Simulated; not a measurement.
# TlFe2Se2: parallel and opposed starts

Does TlFe2Se2 prefer parallel or opposed moments?

Method: LDA; plane-wave spin-polarised DFT, collinear, default PAW files, self-consistent single point.

**1. Starting point**

It takes space group I4/mmm (No. 139, tetragonal). Conventional cell: a = 3.703 Å, b = 3.703 Å, c = 15.388 Å, α = 90.00°, β = 90.00°, γ = 90.00°. Nearest to Tl lie 8 Se at 3.42 Å and 4 Tl at 3.70 Å. Nearest to Fe lie 4 Se at 2.48 Å and 4 Fe at 2.62 Å. Nearest to Se lie 4 Fe at 2.48 Å and 4 Tl at 3.42 Å. Farther neighbours and most contacts between anions are not listed.

**2. Start 1: ferro ++**

A self-consistent run from these starting moments shows which magnetic state they lead to.

All moments start parallel, the simplest order.

Input file input.yaml:

```yaml
crystal:
  lattice:
    - [-1.851346, 1.851346, 7.694233]
    - [1.851346, -1.851346, 7.694233]
    - [1.851346, 1.851346, -7.694233]
  atoms:
    - { symbol: Tl, position: [0.0, 0.0, 0.0] }
    - { symbol: Fe, position: [0.75, 0.25, 0.5], spin: 4.0 }
    - { symbol: Fe, position: [0.25, 0.75, 0.5], spin: 4.0 }
    - { symbol: Se, position: [0.642695, 0.642695, 0.0] }
    - { symbol: Se, position: [0.357305, 0.357305, 0.0] }
magnetization:
  spin_polarized: true
kpoints:
  mp_grid: { grid: [12, 12, 12] }
hamiltonian:
  xc: lda
scf:
  occupations: { method: fermi_dirac, width: 0.05 }
  lower_state_search: "off"
checkpoint:
  write: ground.run
  compress: false
  write_wavefunctions: false
  write_every: 100000
output:
  write_density: true
  write_potential: true
  elf: true
  volumetric_format: npy
```

The run is started by

```sh
$ dft run input.yaml --threads 4 --pin off --max-ram 8192MiB --backend cpu --events-out ev --progress --plain --runs-dir out
```

Numbers of over 12 decimals in the logs are rounded to 6 here.

The log of the run:

```text
basis.fft_grid_basis auto: the FFT boxes are laid along the combinations [[1, -1, 0], [0, 1, 0], [1, 0, 1]] of the cell's own vectors, 5.236, 8.127 and 3.703 Å long. The dense box has 36×60×25 points. Along the cell's own vectors, as sized, it would have 60×60×60, 4.00 times as many. Of the 16 symmetry operations that the crystal satisfies within crystal.symmetry.tolerance (time reversal apart; of a slab, those that  [...]
Engine: dft, aarch64-unknown-linux-gnu
Pseudopotentials: kind: paw
Pseudopotential: Tl, paw, valence charge 13, recommended cutoff 420 eV (normal), Tl.paw
Pseudopotential: Fe, paw, valence charge 16, recommended cutoff 420 eV (normal), Fe.paw
Pseudopotential: Se, paw, valence charge 16, recommended cutoff 420 eV (normal), Se.paw
Functional definition: SPW92
  exchange = slater_x
  correlation = pw_c
Crystal: 5 atoms, lattice volume = 105.487 Å³
Basis set: ecut = 420 eV, 2077 PW (Γ), FFT grids on a1−a2, a2, a1+a3
Bands: 51, of which v1, the nominal top of the filled ones, is band 39 counted from 1 (38 counted from 0)
Symmetry: 16 space group operations
Space group: I4/mmm (ITA 139), of the structure as read, at distance tolerance 4.7e-5 Å
Magnetic group: BNS 139.531 (UNI 1191), of the structure as read, at distance tolerance 4.7e-5 Å
k-points: 163 of 1728
Non-local potential: Tl, projectors of the file, l = 0: 2, l = 1: 2, l = 2: 2, l = 3: 1
Non-local potential: Fe, projectors of the file, l = 0: 3, l = 1: 2, l = 2: 3, l = 3: 1
Non-local potential: Se, projectors of the file, l = 0: 2, l = 1: 2, l = 2: 3, l = 3: 1
PAW form: soft (Blöchl's): semilocal exchange-correlation on the pseudo side does not see the compensation charge
PAW frozen core: Tl, regenerated for the run's functional, and the local potential with it (the file was generated under x = pbe(κ = 0.804, μ = 0.219515), c = pbe(β = 0.066725))
PAW frozen core: Fe, regenerated for the run's functional, and the local potential with it (the file was generated under x = pbe(κ = 0.804, μ = 0.219515), c = pbe(β = 0.066725))
PAW frozen core: Se, regenerated for the run's functional, and the local potential with it (the file was generated under x = pbe(κ = 0.804, μ = 0.219515), c = pbe(β = 0.066725))
PAW one-centre angular grid: Tl, 590 points (default); XC on 64 Gauss nodes
PAW one-centre angular grid: Fe, 590 points (default); XC on 64 Gauss nodes
PAW one-centre angular grid: Se, 590 points (default); XC on 64 Gauss nodes
Initial density: superposition of atomic densities (chi_scale 0.1, normalization cell, long waves kept (reshape's long-wave potential 0.31 eV rms))
Starting moments: Σ|m| = 8 μB on 2 of 5 sites
Initial wavefunctions: pseudopotential atomic-orbital guess
Functional: x = slater, c = lda
SCF iter   1: F=—  HF=-30756.564970 eV  |F-HF|=—  |Δ(HF+E_count)|=         —  Δρ=1.45e-1 (↑3.21e-2 ↓1.45e-1)  dr2=3.19e1  dr2_m=6.08e0  M=4.475 μB ∫|m|=4.594 μB  β_m=0.30  ethr=3.10e-3  ⟨swp⟩=6.5  Hψ=59349  notcnv=0  defer=28
preconditioner: auto → Kerker (q_TF=auto, 2.589 Å⁻¹)  [metal: Δε(μ)=0.001 eV  Ē_g=10.899 eV  σ=0.050 eV  W_gap=0.00  n_scr=34 (ndim 8)  ℏωp=23.1 eV  f_vac=0.001  D(μ)=5.12/eV (n_scr^D=50)]
spin=Collinear: Kerker preconditioning applied to the charge; magnetization (m = ρ↑ − ρ↓) channel mixes plain (no charge-response kernel on spin).
SCF iter   2: F=—  HF=-30754.026808 eV  |F-HF|=—  |Δ(HF+E_count)|=    2.54e0  Δρ=6.88e-2 (↑6.88e-2 ↓2.80e-2)  dr2=2.71e0  dr2_m=1.77e0  M=6.050 μB ∫|m|=6.195 μB  β_m=0.30  ethr=3.10e-3  ⟨swp⟩=3.1  Hψ=37064  notcnv=0  defer=1366
Mixer restart at iter 2: flushing history
spin-set hold released at iteration 2 (the charge has settled, or the pull on large starting moments outlasts its swing): the magnetisation degrees of freedom join the quasi-Newton model from the next iteration; the mixer history was flushed
SCF iter   3: F=—  HF=-30753.741753 eV  |F-HF|=—  |Δ(HF+E_count)|=   2.85e-1  Δρ=3.93e-2 (↑3.52e-2 ↓3.93e-2)  dr2=1.26e0  dr2_m=1.21e0  M=5.823 μB ∫|m|=5.935 μB  β_m=0.47  ethr=3.10e-3  ⟨swp⟩=2.5  Hψ=25393  notcnv=0  defer=1308
SCF iter   4: F=—  HF=-30753.686405 eV  |F-HF|=—  |Δ(HF+E_count)|=   5.53e-2  Δρ=2.51e-2 (↑2.51e-2 ↓1.86e-2)  dr2=4.16e-1  dr2_m=3.97e-1  M=5.833 μB ∫|m|=5.945 μB  β_m=0.74  ethr=1.63e-3  ⟨swp⟩=2.0  Hψ=18055  notcnv=0  defer=1308
SCF iter   5: F=—  HF=-30753.628655 eV  |F-HF|=—  |Δ(HF+E_count)|=   5.78e-2  Δρ=3.00e-3 (↑3.00e-3 ↓1.99e-3)  dr2=2.64e-2  dr2_m=6.70e-4  M=5.750 μB ∫|m|=5.851 μB  β_m=0.87  ethr=5.40e-4  ⟨swp⟩=3.0  Hψ=27053  notcnv=0  defer=1311
SCF iter   6: F=—  HF=-30753.622648 eV  |F-HF|=—  |Δ(HF+E_count)|=   6.01e-3  Δρ=8.81e-4 (↑8.81e-4 ↓6.24e-4)  dr2=2.91e-3  dr2_m=1.80e-4  M=5.739 μB ∫|m|=5.836 μB  β_m=0.84  ethr=3.43e-5  ⟨swp⟩=2.3  Hψ=30178  notcnv=0  defer=1222
SCF iter   7: F=—  HF=-30753.621873 eV  |F-HF|=—  |Δ(HF+E_count)|=   7.75e-4  Δρ=6.89e-4 (↑6.89e-4 ↓5.57e-4)  dr2=2.27e-3  dr2_m=8.96e-6  M=5.736 μB ∫|m|=5.833 μB  β_m=0.92  ethr=3.78e-6  ⟨swp⟩=2.0  Hψ=24877  notcnv=0  defer=1222
SCF iter   8: F=—  HF=-30753.621445 eV  |F-HF|=—  |Δ(HF+E_count)|=   4.28e-4  Δρ=1.61e-4 (↑1.45e-4 ↓1.61e-4)  dr2=1.19e-4  dr2_m=1.24e-5  M=5.747 μB ∫|m|=5.844 μB  β_m=0.88  ethr=2.95e-6  ⟨swp⟩=2.2  Hψ=23833  notcnv=0  defer=1222
SCF iter   9: F=—  HF=-30753.621443 eV  |F-HF|=—  |Δ(HF+E_count)|=   2.15e-6  Δρ=3.08e-4 (↑1.90e-4 ↓3.08e-4)  dr2=3.23e-4  dr2_m=4.31e-6  M=5.749 μB ∫|m|=5.847 μB  β_m=0.88  ethr=1.54e-7  ⟨swp⟩=2.0  Hψ=27591  notcnv=0  defer=1222
SCF iter  10: F=—  HF=-30753.621417 eV  |F-HF|=—  |Δ(HF+E_count)|=   2.56e-5  Δρ=3.76e-5 (↑1.84e-5 ↓3.76e-5)  dr2=6.67e-6  dr2_m=2.63e-7  M=5.747 μB ∫|m|=5.845 μB  β_m=0.94  ethr=1.54e-7  ⟨swp⟩=2.0  Hψ=18338  notcnv=0  defer=1222
SCF iter  11: F=—  HF=-30753.621414 eV  |F-HF|=—  |Δ(HF+E_count)|=   3.47e-6  Δρ=3.46e-5 (↑3.46e-5 ↓2.37e-5)  dr2=6.29e-6  dr2_m=3.89e-8  M=5.747 μB ∫|m|=5.845 μB  β_m=0.91  ethr=8.67e-9  ⟨swp⟩=2.0  Hψ=19519  notcnv=0  defer=1222
SCF iter  12: F=—  HF=-30753.621413 eV  |F-HF|=—  |Δ(HF+E_count)|=   6.38e-7  Δρ=5.64e-6 (↑5.64e-6 ↓3.80e-6)  dr2=1.33e-7  dr2_m=1.79e-9  M=5.747 μB ∫|m|=5.844 μB  β_m=0.95  ethr=8.17e-9  ⟨swp⟩=1.4  Hψ=15724  notcnv=0  defer=1222
iter 13 met the thresholds in force, and the SCF goes on: an eigenvalue changes by 0.52 meV, over its tolerance of 0.50 meV (output.eigenvalues, Limitations)
SCF iter  13: F=-30753.621413 eV  HF=-30753.621413 eV  |F-HF|=1.12e-8  |Δ(HF+E_count)|=   1.08e-9  Δρ=1.85e-6 (↑1.23e-6 ↓1.85e-6)  dr2=1.38e-8  dr2_m=2.16e-10  M=5.747 μB ∫|m|=5.844 μB  β_m=0.97  ethr=1.30e-10  ⟨swp⟩=8.6  Hψ=48983  notcnv=0
SCF iter  14: F=-30753.621413 eV  HF=-30753.621413 eV  |F-HF|=1.36e-9  |Δ(HF+E_count)|=  7.02e-10  Δρ=5.69e-7 (↑3.54e-7 ↓5.69e-7)  dr2=1.62e-9  dr2_m=1.77e-11  M=5.747 μB ∫|m|=5.844 μB  ethr=1.79e-11  ⟨swp⟩=1.0  Hψ=33774  notcnv=0
SCF 1 converged in 14 iterations: F = -30753.621413 eV  dr2 = 1.62e-9
  greatest PAW one-centre occupation: 1.004 electrons in one spin orbital (limit 2), on the Fe atom at site 2 (counted from 0), in its partial waves of l = 1
SCF converged after 14 iterations
an eigenvalue changed by more than its tolerance at an iteration that met the thresholds in force, so the SCF went on 1 time: the last check found none over its tolerance
Magnetization: 5.7467 μB (41.3734 up, 35.6266 down)
Absolute magnetization: 5.8421 μB (∫|ρ↑−ρ↓|, with the PAW one-centre terms)
Spin contamination: 0.1103 ħ² per cell (⟨S²⟩ above its minimum at these occupations)
Per-site moments (μB) at R_I (Å): [(0.083768, 1.409565), (2.631638, 1.023311), (2.631638, 1.023311), (0.041235, 1.023311), (0.041235, 1.023311)]
Free energy (F): -30753.621413 eV
Harris-Foulkes:  -30753.621413 eV  (|F-HF|=1.36e-9)
Internal energy: -30753.603969 eV  (E = F + TS)
E sigma→0 (E₀):  -30753.612691 eV
Entropy (-TS):   -0.017444 eV (-3.489 meV/atom)
Fermi energy:    10.576866 eV
--- Per-component energies (eV) ---
  E_band       = -1379.624727
  E_kinetic    = 1265.841663
  E_local      = -13619.521022  (includes V_loc(G=0)·N_el)
  E_nonlocal   = -399.450186
  E_hartree    = 6232.291216
  E_xc         = -666.789942
  E_vxc        = -638.467656  (∫ρ·V_xc dr)
  E_paw        = -16138.159473  (= ΣΔE_a)
  E_vpaw       = -452.614511  (= ΣTr[D̂ρ^β])
  E_aug_tail   = 0.000512  (compensation charges beyond the density's cutoff)
  E_ewald      = -7432.912973
  E_core_change = 5.096235  (= ΣΔE_core)
  E_smearing   = -0.017444  (= −TS)
  E_closure    = 0.000000  (closes the sum)
  Σ components = -30753.621413   (vs F -30753.621413, Δ=0.00e0)
--- Band table (eV; the first three rows and the last of 326) ---
  k-point 0 ↑: bands = [... 35 lower, 9.0915, 9.1773, 9.4610, 9.4610, 10.1063, 10.8209, 10.8209, 12.6130, ... 8 higher]
  k-point 1 ↑: bands = [... 35 lower, 8.8909, 9.1066, 9.2995, 9.5021, 10.1491, 10.5248, 11.0060, 13.0412, ... 8 higher]
  k-point 2 ↑: bands = [... 35 lower, 8.5398, 8.9239, 8.9464, 9.8232, 9.9138, 10.2030, 11.2168, 13.1891, ... 8 higher]
  k-point 162 ↓: bands = [... 35 lower, 10.6408, 11.5301, 11.5301, 11.5477, 11.9919, 12.4807, 12.4807, 12.5365, ... 8 higher]
```

The job ended after 51 s (4 threads of Arm Neoverse V1, shared host; peak memory 1.2 GiB).

Site moment by atom:

| atom | site moment (μB) |
| --- | --- |
| Tl1 | 0.08 |
| Fe2 | 2.63 |
| Fe3 | 2.63 |
| Se4 | 0.04 |
| Se5 | 0.04 |

The run ends ferromagnetic, with moments up to 2.63 μB.

Spin density in the ac plane of the conventional cell at fractional y = 0.000, with atoms of Tl and Fe and Se within 0.2 Å of it.

Values in e/Å³, 24 rows by 14 columns, each cell a mean:
```
0.0 0.0 0.0 0.0 0.0 0.0 0.0 0.0 0.0 0.0 0.0 0.0 0.0 0.0
0.0 0.0 0.0 0.0 0.0 0.0 0.0 0.0 0.0 0.0 0.0 0.0 0.0 0.0
0.0 0.0 0.0 0.0 0.0 0.0 0.0 0.0 0.0 0.0 0.0 0.0 0.0 0.0
0.0 0.0 0.0 0.0 0.0 0.0 0.0 0.0 0.0 0.0 0.0 0.0 0.0 0.0
0.0 0.0 0.0 0.0 0.1 0.1 0.2 0.2 0.2 0.1 0.0 0.0 0.0 0.0
0.0 0.0 0.0 0.1 0.3 1.3 3.0 3.9 2.4 0.8 0.2 0.0 0.0 0.0
0.0 0.0 0.0 0.1 0.2 0.9 1.9 2.4 1.5 0.5 0.1 0.0 0.0 0.0
0.0 0.0 0.0 0.0 0.0 0.0 0.1 0.1 0.1 0.0 0.0 0.0 0.0 0.0
0.0 0.0 0.0 0.0 0.0 0.0 0.0 0.0 0.0 0.0 0.0 0.0 0.0 0.0
0.0 0.0 0.0 0.0 0.0 0.0 0.0 0.0 0.0 0.0 0.0 0.0 0.0 0.0
0.0 0.0 0.0 0.0 0.0 0.0 0.0 0.0 0.0 0.0 0.0 0.0 0.0 0.0
0.0 0.0 0.0 0.0 0.0 0.0 0.0 0.0 0.0 0.0 0.0 0.0 0.0 0.0
0.0 0.0 0.0 0.0 0.0 0.0 0.0 0.0 0.0 0.0 0.0 0.0 0.0 0.0
0.0 0.0 0.0 0.0 0.0 0.0 0.0 0.0 0.0 0.0 0.0 0.0 0.0 0.0
0.0 0.0 0.0 0.0 0.0 0.0 0.0 0.0 0.0 0.0 0.0 0.0 0.0 0.0
0.0 0.0 0.0 0.0 0.0 0.0 0.0 0.0 0.0 0.0 0.0 0.0 0.0 0.0
0.0 0.0 0.0 0.0 0.0 0.1 0.2 0.2 0.2 0.1 0.0 0.0 0.0 0.0
0.0 0.0 0.0 0.1 0.3 1.3 3.0 3.9 2.4 0.8 0.2 0.0 0.0 0.0
0.0 0.0 0.0 0.1 0.2 0.9 1.9 2.4 1.5 0.5 0.1 0.0 0.0 0.0
0.0 0.0 0.0 0.0 0.0 0.1 0.1 0.1 0.1 0.0 0.0 0.0 0.0 0.0
0.0 0.0 0.0 0.0 0.0 0.0 0.0 0.0 0.0 0.0 0.0 0.0 0.0 0.0
0.0 0.0 0.0 0.0 0.0 0.0 0.0 0.0 0.0 0.0 0.0 0.0 0.0 0.0
0.0 0.0 0.0 0.0 0.0 0.0 0.0 0.0 0.0 0.0 0.0 0.0 0.0 0.0
0.0 0.0 0.0 0.0 0.0 0.0 0.0 0.0 0.0 0.0 0.0 0.0 0.0 0.0
```
Columns run along a (3.7 Å), rows up along c (15.4 Å), edges of the conventional cell, whose origin can differ from the input's. Atoms in or near the plane, at fractional coordinates: Tl at (0.00, 0.00), Fe at (0.50, 0.75), Fe at (0.50, 0.25), Se at (0.00, 0.64), Se at (0.00, 0.36).

Valence density in the ac plane of the conventional cell at fractional y = 0.000, with atoms of Tl and Fe and Se within 0.2 Å of it. It is the smooth field of the valence electrons, not physical close to the nuclei.

Ten steps, logarithmic in the rise over the least value, from '_' (0 e/Å³) to '@' (31 e/Å³), each cell a mean:
```
**++==::..__________::--==++
::::..________________....::
____________________________
____________________________
________..::----::..________
______..--**%%@@%%++::..____
........::++##%%##==::......
**++--::..............::==++
@@%%++::..________..::--**@@
++==::....__________..::--++
....______________________..
____________________________
____________________________
......__________________....
##**--::..__________..::==**
@@%%++::....______..::--**@@
==--::::..::----::....::::--
........--**%%@@%%++::......
______..::++##%%##==::______
__________..........________
____________________________
____________________________
----::..______________..::--
****==--..________..::--++**
```
Columns run along a (3.7 Å), rows up along c (15.4 Å), edges of the conventional cell, whose origin can differ from the input's. Atoms in or near the plane, at fractional coordinates: Tl at (0.00, 0.00), Fe at (0.50, 0.75), Fe at (0.50, 0.25), Se at (0.00, 0.64), Se at (0.00, 0.36).

ELF in the ac plane of the conventional cell at fractional y = 0.000, with atoms of Tl and Fe and Se within 0.2 Å of it. It is the smooth field of the valence electrons, not physical close to the nuclei.

Ten even steps from '_' (0.05) to '@' (0.79), each cell a mean:
```
....--====::____..--====--..
====--::..________..::----==
____________________________
__________..........________
............::::::..........
::::::..::++%%@@##==....::::
++++==::::==**##**--..--==++
**##%%##++::::::::--**%%%%##
::++%%@@%%++::..::**@@@@##==
@@@@@@@@##--____..==##@@@@@@
%%##**==::________..::==**##
____________________________
::::..__________________..::
@@@@##++--..______..==**%%@@
##%%@@@@##==..__::++%%@@@@%%
::++%%@@%%==::..::**%%@@##==
######**==::::::::::==##%%##
====--..::++%%@@##==..::--==
::::::..::==**##**--....::::
............................
__________........__________
......__________________....
======--::..______..::--====
____--====::..__..--====::__
```
Columns run along a (3.7 Å), rows up along c (15.4 Å), edges of the conventional cell, whose origin can differ from the input's. Atoms in or near the plane, at fractional coordinates: Tl at (0.00, 0.00), Fe at (0.50, 0.75), Fe at (0.50, 0.25), Se at (0.00, 0.64), Se at (0.00, 0.36).

**3. Order 2, typed as antiferro +−**

Now an order with opposed moments, at the same cutoff and smearing.

input.yaml, the sections that differ from step 2:

```yaml
crystal:
  lattice:
    - [-1.851346, 1.851346, 7.694233]
    - [1.851346, -1.851346, 7.694233]
    - [1.851346, 1.851346, -7.694233]
  atoms:
    - { symbol: Tl, position: [0.0, 0.0, 0.0] }
    - { symbol: Fe, position: [0.75, 0.25, 0.5], spin: 4.0 }
    - { symbol: Fe, position: [0.25, 0.75, 0.5], spin: -4.0 }
    - { symbol: Se, position: [0.642695, 0.642695, 0.0] }
    - { symbol: Se, position: [0.357305, 0.357305, 0.0] }
# magnetization, kpoints, hamiltonian, scf, checkpoint: as in step 2
# output: removed
```

The log of the run:

```text
[...]
Crystal: 5 atoms, lattice volume = 105.487 Å³
Basis set: ecut = 420 eV, 2077 PW (Γ), FFT grids on a1+a3, a2+a3, a3
Bands: 51, of which v1, the nominal top of the filled ones, is band 39 counted from 1 (38 counted from 0)
Symmetry: 8 space group operations
[...]
k-points: 163 of 1728 (time reversal used)
[...]
Starting moments: Σ|m| = 8 μB on 2 of 5 sites
Starting magnetic order: antiferromagnet; an inversion exchanges its spin sublattices: spin-degenerate at every k-point
[...]
SCF iter   1: F=—  HF=-30756.598614 eV  |F-HF|=—  |Δ(HF+E_count)|=         —  Δρ=1.22e-1 (↑1.22e-1 ↓1.22e-1)  dr2=4.07e1  dr2_m=8.56e0  M=0.000 μB ∫|m|=4.067 μB  β_m=0.30  ethr=3.10e-3  ⟨swp⟩=5.8  Hψ=58097  notcnv=0  defer=119
[...]
SCF iter  18: F=-30753.367407 eV  HF=-30753.367407 eV  |F-HF|=1.96e-9  |Δ(HF+E_count)|=   1.99e-9  Δρ=9.36e-7 (↑4.44e-7 ↓9.36e-7)  dr2=2.54e-9  dr2_m=8.95e-11  M=-0.000 μB ∫|m|=4.681 μB  ethr=6.95e-11  ⟨swp⟩=1.0  Hψ=33773  notcnv=0
SCF 1 converged in 18 iterations: F = -30753.367407 eV  dr2 = 2.54e-9
[...]
SCF converged after 18 iterations
[...]
Magnetization: -0.0000 μB (38.5000 up, 38.5000 down)
Absolute magnetization: 4.6828 μB (∫|ρ↑−ρ↓|, with the PAW one-centre terms)
[...]
Per-site moments (μB) at R_I (Å): [(-3.553252777606801e-8, 1.409565), (2.157612, 1.023311), (-2.157619, 1.023311), (3.0460849735729716e-7, 1.023311), (3.0460849741827506e-7, 1.023311)]
Free energy (F): -30753.367407 eV
[...]
Internal energy: -30753.331160 eV  (E = F + TS)
E sigma→0 (E₀):  -30753.349284 eV
Entropy (-TS):   -0.036246 eV (-7.249 meV/atom)
Fermi energy:    10.729932 eV
[...]
```

Wall time 78 s (4 threads); peak memory 1.3 GiB.

[end of part 1 of 2]

[Logs and program files are shortened in this print: banners, set-up blocks, solver, clock and traceback lines can be left out without a mark of their own.]

[Logs are printed without paths, hosts, clocks, repeated set-up lines and the standing remarks that a program may print on its own settings, such as how far it seeks lower states.]

[Hosts, paths, dates, database ids (printed as entryN), source tags and the programs' standing remarks are cut or masked in the printed files.]

[Where a cell is said to come from a database of computed structures, the database is the Materials Project.]
